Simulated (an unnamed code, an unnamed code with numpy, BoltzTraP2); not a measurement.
# Band extrema and thermoelectric coefficients of NaLaS2, part 2 of 3

Aim: where do the bands of NaLaS2 have their extrema, how heavy are electrons and holes, and what Seebeck coefficient follows?

unnamed code; DFT LDA, scalar-relativistic, plane waves, PAW.

So far, gap on the ground-state mesh (eV): step 2 (a first look on a coarse mesh) 0.705; step 3 (relaxation, k-mesh 6×6×6) 0.549; step 4 (relaxing the structure, k-mesh 10×10×6) 0.544; step 5 (tight relaxation) 0.546. The relaxed cell has a = 4.105, c = 5.564 Å (conventional setting).

## 6. Band mesh and path

A mesh of 14×14×10 points at fixed density shows where the extrema lie and feeds the interpolation.

input.yaml

```yaml
crystal:
  lattice:
    - [4.1052658087, 0.0, 0.0]
    - [0.0, 4.1052658087, 0.0]
    - [0.0, 0.0, 5.5642892185]
  atoms:
    - { symbol: Na, position: [0.0, 0.0, 0.0] }
    - { symbol: La, position: [0.5, 0.5, 0.5] }
    - { symbol: S, position: [0.0, 0.0, 0.5] }
    - { symbol: S, position: [0.5, 0.5, 0.0] }
kpoints:
  mp_grid: { grid: [10, 10, 6] }
  band_path:
    path:
      - [[0.0, 0.0, 0.0], [0.0, 0.5, 0.0], [0.5, 0.5, 0.0], [0.0, 0.0, 0.0], [0.0, 0.0, 0.5], [0.0, 0.5, 0.5], [0.5, 0.5, 0.5], [0.0, 0.0, 0.5]]
      - [[0.0, 0.5, 0.0], [0.0, 0.5, 0.5]]
      - [[0.5, 0.5, 0.0], [0.5, 0.5, 0.5]]
    npoints: 8
hamiltonian:
  xc: lda
scf:
  occupations: { method: gaussian, width: 0.01 }
  n_extra_bands: 10
output:
  eigenvalues: true
  boltztrap: { nscf_kmesh: [14, 14, 10] }
checkpoint:
  read: start.run
  write: ck
  compress: false
  write_wavefunctions: false
  write_every: 100000
```

On the command line:

```console
$ dft run input.yaml --threads 2 --pin off --max-ram 5120MiB --backend cpu --events-out ev --progress --plain --runs-dir out
```

Numbers of over 12 decimals in the logs are rounded to 6 here.

Output:

```text
[...]
Crystal: 4 atoms, lattice volume = 93.776 Å³
Basis set: ecut = 420 eV, 1835 PW (Γ)
Bands: 26, of which v1, the nominal top of the filled ones, is band 16 counted from 1 (15 counted from 0)
Symmetry: 16 space group operations
[...]
k-points: 84 of 600
[...]
SCF iter   2: F=-9289.023155 eV  HF=-9289.023155 eV  |F-HF|=6.55e-11  |Δ(HF+E_count)|=   2.15e-8  Δρ=3.35e-7  dr2=6.21e-11  ethr=1.00e-12  ⟨swp⟩=5.1  Hψ=7618  notcnv=0
SCF 1 converged in 2 iterations: F = -9289.023155 eV  dr2 = 6.21e-11
[...]
NSCF: frozen V_eff on 75 k-points
[...]
SCF converged after 2 iterations
Free energy (F): -9289.023155 eV
[...]
Internal energy: -9289.023155 eV  (E = F + TS)
E sigma→0 (E₀):  -9289.023155 eV
Fermi energy:    6.609005 eV
[...]
--- Band table (eV; the first three rows and the last of 84) ---
  k-point 0: bands = [... 12 lower, 5.0443, 6.2493, 6.2493, 6.2823, 6.8822, 9.4925, 9.6913, 9.7699, ... 6 higher]
  k-point 1: bands = [... 12 lower, 5.0510, 5.6612, 6.1325, 6.1325, 6.9035, 9.4746, 9.6884, 9.7112, ... 6 higher]
  k-point 2: bands = [... 12 lower, 5.0679, 5.0679, 5.9240, 5.9240, 6.9480, 9.4361, 9.6759, 9.6759, ... 6 higher]
  k-point 83: bands = [... 12 lower, 4.4534, 4.5187, 4.8882, 4.8882, 9.5039, 9.5039, 9.5644, 9.5644, ... 6 higher]
```

Elapsed: 10 s, on 2 threads of Arm Neoverse V2, shared host; peak memory 0.49 GiB; 21 s of CPU time.

Electronic bands along the path, in eV, zero at the Fermi level of the run; v1 is the highest filled band, c1 the lowest empty one:

```csv
point,v4,v3,v2,v1,c1,c2,c3,c4
Γ,-1.56,-0.36,-0.36,-0.33,0.27,2.88,3.08,3.16
halfway,-2.32,-1.33,-0.39,-0.34,1.51,2.71,2.98,3.04
X,-2.46,-2.02,-0.45,-0.30,2.63,2.82,2.94,3.03
halfway,-2.18,-1.66,-0.93,-0.37,2.07,2.25,2.77,2.91
M,-1.80,-1.14,-1.14,-0.27,1.37,1.37,2.89,2.89
halfway,-2.01,-1.26,-0.90,-0.36,2.03,2.24,2.89,2.92
Γ,-1.56,-0.36,-0.36,-0.33,0.27,2.88,3.08,3.16
halfway,-1.55,-1.48,-0.58,-0.58,0.32,2.85,3.08,3.08
Z,-1.53,-1.53,-0.78,-0.78,0.36,2.81,3.06,3.06
halfway,-2.50,-2.37,-0.70,-0.69,1.54,2.79,2.96,2.99
R,-2.99,-2.44,-0.63,-0.62,2.63,2.64,2.84,2.92
halfway,-2.35,-2.34,-1.51,-1.03,2.77,2.89,2.89,2.93
A,-2.16,-2.09,-1.72,-1.72,2.90,2.90,2.96,2.96
halfway,-2.45,-1.86,-1.57,-0.58,2.25,2.90,2.91,2.96
Z,-1.53,-1.53,-0.78,-0.78,0.36,2.81,3.06,3.06
jump to X,-2.46,-2.02,-0.45,-0.30,2.63,2.82,2.94,3.03
halfway,-2.99,-1.54,-1.12,-0.47,2.64,2.72,2.93,2.99
R,-2.99,-2.44,-0.63,-0.62,2.63,2.64,2.84,2.92
jump to M,-1.80,-1.14,-1.14,-0.27,1.37,1.37,2.89,2.89
halfway,-1.95,-1.49,-1.49,-1.36,2.19,2.19,2.89,2.89
A,-2.16,-2.09,-1.72,-1.72,2.90,2.90,2.96,2.96
```

On this path the gap is indirect, 0.55 eV, with the valence top at M and the conduction bottom at Γ. The least direct gap is 0.60 eV.

## 7. Curvature at the band edges

The curvature is taken from levels at small steps around each extremum, in 13 directions and at two step lengths.

input.yaml, the sections that differ from step 6:

```yaml
kpoints:
  mp_grid: { grid: [10, 10, 6] }
output:
  eigenvalues: true
  eigenstates:
    kpoints:
      - [0.0, 0.0, 0.0]
      - [0.005226987, 0.0, 0.0]
      - [0.0, 0.005226987, 0.0]
      - [0.0, 0.0, 0.007084673]
      - [0.003696038, 0.003696038, 0.0]
      - [0.003696038, -0.003696038, 0.0]
      - [0.003696038, 0.0, 0.00500962]
      - [0.003696038, 0.0, -0.00500962]
      [... 151 more points cut here ...]
# crystal, hamiltonian, scf, checkpoint: as in step 6
```

Output:

```text
[...]
Crystal: 4 atoms, lattice volume = 93.776 Å³
Basis set: ecut = 420 eV, 1835 PW (Γ)
Bands: 26, of which v1, the nominal top of the filled ones, is band 16 counted from 1 (15 counted from 0)
Symmetry: 16 space group operations
[...]
k-points: 84 of 600
[...]
SCF iter   2: F=-9289.023155 eV  HF=-9289.023155 eV  |F-HF|=6.55e-11  |Δ(HF+E_count)|=   2.15e-8  Δρ=3.35e-7  dr2=6.21e-11  ethr=1.00e-12  ⟨swp⟩=5.1  Hψ=7618  notcnv=0
SCF 1 converged in 2 iterations: F = -9289.023155 eV  dr2 = 6.21e-11
[...]
SCF converged after 2 iterations
Free energy (F): -9289.023155 eV
[...]
Internal energy: -9289.023155 eV  (E = F + TS)
E sigma→0 (E₀):  -9289.023155 eV
Fermi energy:    6.609005 eV
[...]
--- Band table (eV; the first three rows and the last of 84) ---
  k-point 0: bands = [... 12 lower, 5.0443, 6.2493, 6.2493, 6.2823, 6.8822, 9.4925, 9.6913, 9.7699, ... 6 higher]
  k-point 1: bands = [... 12 lower, 5.0510, 5.6612, 6.1325, 6.1325, 6.9035, 9.4746, 9.6884, 9.7112, ... 6 higher]
  k-point 2: bands = [... 12 lower, 5.0679, 5.0679, 5.9240, 5.9240, 6.9480, 9.4361, 9.6759, 9.6759, ... 6 higher]
  k-point 83: bands = [... 12 lower, 4.4534, 4.5187, 4.8882, 4.8882, 9.5039, 9.5039, 9.5644, 9.5644, ... 6 higher]
```

It took 7.5 s on 2 threads; peak memory 0.44 GiB.

This step gave:

```
gap                             : 0.5463 eV
least direct gap at the extrema : 0.5999 eV
```

Principal masses from central differences at 0.008 and 0.03 1/Å; none where several bands meet, where no mass tensor could be fitted or where the gap at the point is too small for a parabola. Band extrema:

```csv
band,point,k1,k2,k3,valleys in the zone,degeneracy,E - E_VBM (eV),direct gap there (eV),m1 (m_e),m2 (m_e),m3 (m_e),DOS mass of one valley (m_e),conductivity mass (m_e),non-parabolicity (1/eV)
conduction,Γ,0,0,0,1,1,0.5463,0.5999,0.307,0.307,5.82,0.82,0.449,-
valence,M,-0.5,-0.5,0,1,1,0,1.647,0.199,3.72,3.72,1.4,0.538,-
valence,X,0,-0.5,0,2,1,-0.032,2.94,0.597,1.39,10.2,2.04,1.2,-
```

Cartesian directions of the cell. Directional masses, by row:

```csv
band,point,branch from the edge,offset from the edge (eV),m along 100 (m_e),m along 010 (m_e),m along 001 (m_e),m along 110 (m_e),m along 101 (m_e),m along 011 (m_e),m along 111 (m_e)
conduction,Γ,1,0,0.307,0.307,5.84,0.307,0.584,0.584,0.449
valence,M,1,0,3.72,3.72,0.199,3.73,0.377,0.377,0.538
valence,X,1,0,0.597,10.2,1.39,1.13,0.834,2.44,1.2
```

The band alignment (eV, zero at the valence-band maximum):

```csv
,energy (eV)
conduction Γ,0.55
valence M,0.00
valence X,-0.03
```

The refined gap is 0.546 eV, within a few meV of the value on the ground-state mesh. Spin–orbit coupling is left out, and with these heavy atoms it can move the edges and change the masses.

## 8. Transport from the interpolated bands

The bands are interpolated by star functions and summed on a fine mesh. With rigid bands and one relaxation time τ, the Seebeck coefficient is free of τ and the conductivities scale with it.

This step: DFT LDA, scalar-relativistic, plane waves, PAW (unnamed code with numpy post-processing).

This step gave:

| Property | Result |
| --- | --- |
| hole density-of-states mass at 300 K | 2.97 m_e, all valleys |
| electron density-of-states mass at 300 K | 0.895 m_e, all valleys; rough where light |
| gap used | 0.5463 eV |

Rigid bands, constant relaxation time; rows that the mesh does not resolve are left out; y agrees with x. Transport, by row, the first 40 of 48 rows:

```csv
T (K),"doping (cm^-3, + holes)",mu - E_VBM (eV),S x (uV/K),S z (uV/K),sigma/tau x (1/(Ω m s)),sigma/tau z (1/(Ω m s)),kappa_e/tau x (W/(m K s)),kappa_e/tau z (W/(m K s)),S² sigma/tau x (W/(m K² s)),S² sigma/tau z (W/(m K² s)),"R_H, B along z (cm³/C)",Lorenz number (1e-8 V²/K²),conductivity mass (m_e),minority/majority carriers,mean S with tau ~ 1/DOS (uV/K)
300,-1.00e21,0.955,-18.4,8.1,6.94e19,1.84e17,5.01e14,1.34e12,2.35e10,12000000,-0.00623,2.4,0.608,1.20e-17,-15.1
300,-3.00e20,0.7083,-58.3,0.4,2.39e19,2.37e17,1.55e14,1.53e12,8.12e10,43200,-0.0208,2.16,0.528,5.40e-13,-51.4
300,-1.00e20,0.6207,-122.5,-58.9,8.35e18,1.87e17,5.02e13,8.01e11,1.25e11,6.48e8,-0.0625,2,0.501,4.80e-11,-90.3
300,-3.00e19,0.5665,-205.5,-153.1,2.56e18,7.94e16,1.51e13,2.85e11,1.08e11,1.86e9,-0.208,1.95,0.487,1.30e-9,-154.3
300,-1.00e19,0.5307,-292,-244.4,8.61e17,2.92e16,4.99e12,9.96e10,7.34e10,1.74e9,-0.624,1.92,0.483,1.60e-8,-235.6
300,-3.00e18,0.4969,-392.7,-346.8,2.59e17,9.06e15,1.49e12,3.04e10,4.00e10,1.09e9,-2.08,1.9,0.481,1.90e-7,-334.3
300,-1.00e18,0.4677,-486.4,-441,8.65e16,3.05e15,4.96e11,1.04e10,2.05e10,5.93e8,-6.24,1.9,0.48,1.80e-6,-427.5
300,-1.00e17,0.4078,-684.3,-627.9,8.66e15,3.08e14,4.99e10,3.40e9,4.05e9,1.21e8,-62.4,1.95,0.48,1.80e-4,-625.2
300,1.00e17,0.1851,913.1,895.3,1.10e15,8.46e15,9.07e9,6.12e10,9.16e8,6.78e9,16.2,2.48,0.793,1.80e-4,752
300,1.00e18,0.1255,718,697,1.10e16,8.46e16,6.50e10,6.10e11,5.66e9,4.11e10,1.7,2.32,0.794,1.80e-6,558.3
300,3.00e18,0.0971,623.5,602.7,3.29e16,2.54e17,1.94e11,1.83e12,1.28e10,9.21e10,0.564,2.31,0.794,2.00e-7,464.2
300,1.00e19,0.0657,520,500,1.10e17,8.42e17,6.46e11,6.05e12,2.97e10,2.11e11,0.168,2.31,0.796,1.80e-8,362.1
300,3.00e19,0.0366,426.1,408.4,3.31e17,2.51e18,1.93e12,1.79e13,6.01e10,4.18e11,0.0553,2.28,0.8,1.90e-9,272.1
300,1.00e20,0.0033,324.6,313.6,1.11e18,8.16e18,6.41e12,5.64e13,1.17e11,8.03e11,0.0158,2.22,0.814,1.60e-10,183.7
300,3.00e20,-0.0304,235.5,235.9,3.34e18,2.35e19,1.91e13,1.52e14,1.85e11,1.31e12,0.00481,2.1,0.839,1.50e-11,125.8
300,1.00e21,-0.0763,147.2,156.8,1.06e19,7.57e19,6.33e13,4.32e14,2.30e11,1.86e12,0.00122,1.92,0.872,7.40e-13,99.7
600,-1.00e21,0.9533,-37.5,15.4,6.90e19,1.84e17,9.43e14,2.64e12,9.69e10,43700000,-0.00624,2.28,0.612,6.20e-9,-30.8
600,-3.00e20,0.7005,-103.2,-23.5,2.33e19,2.10e17,2.65e14,2.01e12,2.49e11,1.16e8,-0.0208,1.89,0.541,2.80e-6,-91
600,-1.00e20,0.5937,-185.8,-102.3,8.08e18,1.29e17,8.37e13,1.30e12,2.79e11,1.35e9,-0.0625,1.73,0.519,6.50e-5,-159.2
600,-3.00e19,0.514,-283.6,-151.7,2.46e18,5.11e16,2.51e13,2.47e12,1.98e11,1.18e9,-0.208,1.77,0.51,0.001,-246.9
600,-1.00e19,0.4526,-373.9,80.4,8.33e17,2.49e16,9.52e12,5.42e12,1.16e11,1.61e8,-0.618,2.41,0.505,0.0099,-334.9
600,-3.00e18,0.3932,-454.5,635.9,2.77e17,2.90e16,6.50e12,5.00e12,5.72e10,1.17e10,-1.84,5.15,-,0.095,-424
600,-1.00e18,0.3565,-466.2,763,1.42e17,5.00e16,8.76e12,3.23e12,3.09e10,2.91e10,-3.45,10.3,-,0.39,-467.1
600,-1.00e17,0.3346,-425.2,769,9.93e16,7.36e16,1.15e13,2.55e12,1.80e10,4.35e10,-4.65,15.7,-,0.91,-474.7
600,1.00e17,0.3296,-406.7,766.6,9.21e16,8.08e16,1.23e13,2.44e12,1.52e10,4.75e10,-4.9,17,-,0.91,-472.6
600,1.00e18,0.3079,-274.7,746.3,7.03e16,1.22e17,1.56e13,2.22e12,5.31e9,6.76e10,-5.5,21.3,-,0.39,-436.8
600,3.00e18,0.2715,112.9,695.1,6.10e16,2.43e17,1.79e13,2.71e12,7.77e8,1.18e11,-3.53,17.5,-,0.096,-222.8
600,1.00e19,0.2138,511.3,602,1.14e17,7.39e17,1.05e13,6.65e12,2.98e10,2.68e11,-0.221,4.75,0.884,0.01,293.6
600,3.00e19,0.1572,510.3,508.6,3.15e17,2.19e18,6.82e12,1.92e13,8.21e10,5.68e11,0.0328,1.94,0.899,0.0012,397.5
600,1.00e20,0.0939,418.9,405.8,1.04e18,7.28e18,1.26e13,6.33e13,1.82e11,1.20e12,0.0142,1.57,0.903,1.00e-4,325.9
600,3.00e20,0.0338,327.1,312.9,3.10e18,2.17e19,3.52e13,1.86e14,3.32e11,2.12e12,0.00481,1.54,0.91,1.10e-5,243.8
600,1.00e21,-0.0393,229.5,212.9,1.02e19,7.06e19,1.17e14,6.00e14,5.38e11,3.20e12,0.00145,1.53,0.929,7.80e-7,164.9
900,-1.00e21,0.9498,-55.9,14,6.82e19,1.85e17,1.31e15,5.19e12,2.13e11,36200000,-0.00626,2.13,0.619,6.80e-6,-46.3
900,-3.00e20,0.6841,-135.4,22.8,2.28e19,1.92e17,3.60e14,1.39e13,4.17e11,99700000,-0.0209,1.79,0.555,6.90e-4,-121.2
900,-1.00e20,0.5549,-221.6,276.9,7.92e18,1.66e17,1.26e14,3.58e13,3.89e11,1.27e10,-0.0618,2,0.534,0.011,-200.4
900,-3.00e19,0.4555,-299.1,597.8,2.73e18,2.94e17,7.86e13,2.97e13,2.44e11,1.05e11,-0.179,3.62,-,0.12,-283.5
900,-1.00e19,0.4022,-313,623.7,1.50e18,5.30e17,9.72e13,2.16e13,1.47e11,2.06e11,-0.314,6.81,-,0.44,-325.3
900,-3.00e18,0.3796,-297.6,614.1,1.18e18,6.96e17,1.14e14,1.97e13,1.05e11,2.63e11,-0.382,9.02,-,0.78,-337.1
900,-1.00e18,0.373,-289.1,610,1.11e18,7.55e17,1.20e14,1.95e13,9.24e10,2.81e11,-0.401,9.72,-,0.92,-339.3
900,-1.00e17,0.3701,-284.6,608,1.07e18,7.84e17,1.23e14,1.94e13,8.70e10,2.90e11,-0.409,10,-,0.99,-340
```

Mean of the diagonal. The Seebeck coefficient by p-type doping:

```csv
p-type doping (cm^-3),300 K (μV/K),600 K (μV/K),900 K (μV/K)
1.0e17,907,-15.6,13.5
1.0e18,711,65.6,16.2
3.0e18,616,307,23.1
1.0e19,513,542,58.7
3.0e19,420,510,205
1.0e20,321,414,389
3.0e20,236,322,358
1.0e21,150,224,264
```

The density of states has structure finer than the step of the table below, so its rows give means over 0.1 eV, whole bins alone (the curve runs from -1.5 to 2.04 eV). Peaks (eV: height): -1.46: 2.93, -1.06: 4.85, -0.88: 4.32, -0.32: 6.73, 1.98: 0.987.

The density of states by energy, zero at the valence-band maximum; means over each step:

```csv
energy (eV),density of states (states/eV/cell)
-1.4,2.72
-1.3,2.52
-1.2,2.61
-1.1,4.02
-1.0,3.31
-0.9,3.73
-0.8,3.46
-0.7,3.35
-0.6,3.48
-0.5,4.22
-0.4,4.84
-0.3,5.97
-0.2,3.90
-0.1,2.80
0.0,0.199
0.1,0
0.2,0
0.3,0
0.4,0
0.5,0.00335
0.6,0.133
0.7,0.247
0.8,0.261
0.9,0.279
1.0,0.289
1.1,0.305
1.2,0.319
1.3,0.338
1.4,0.354
1.5,0.365
1.6,0.379
1.7,0.517
1.8,0.641
1.9,0.733
```

The hot, lightly doped rows show conduction by both carriers. Its onset is set by the gap, which a semilocal level does not get right.

Settings: bands on 14×14×10 points, 1389 star functions (5 a point), sums on 81×81×60; no shift of the gap.

The thermal density-of-states mass of electrons, 0.90 mₑ, agrees with 0.82 mₑ from the curvature and the valley count.

[end of part 2 of 3]

[Launcher and loader lines and one remark on files are left out of these logs.]

[Logs are printed without paths, hosts, clocks, repeated set-up lines and the standing remarks that a program may print on its own settings, such as how far it seeks lower states.]

[Hosts, paths, dates, database ids (printed as entryN), source tags and the programs' standing remarks are cut or masked in the printed files.]
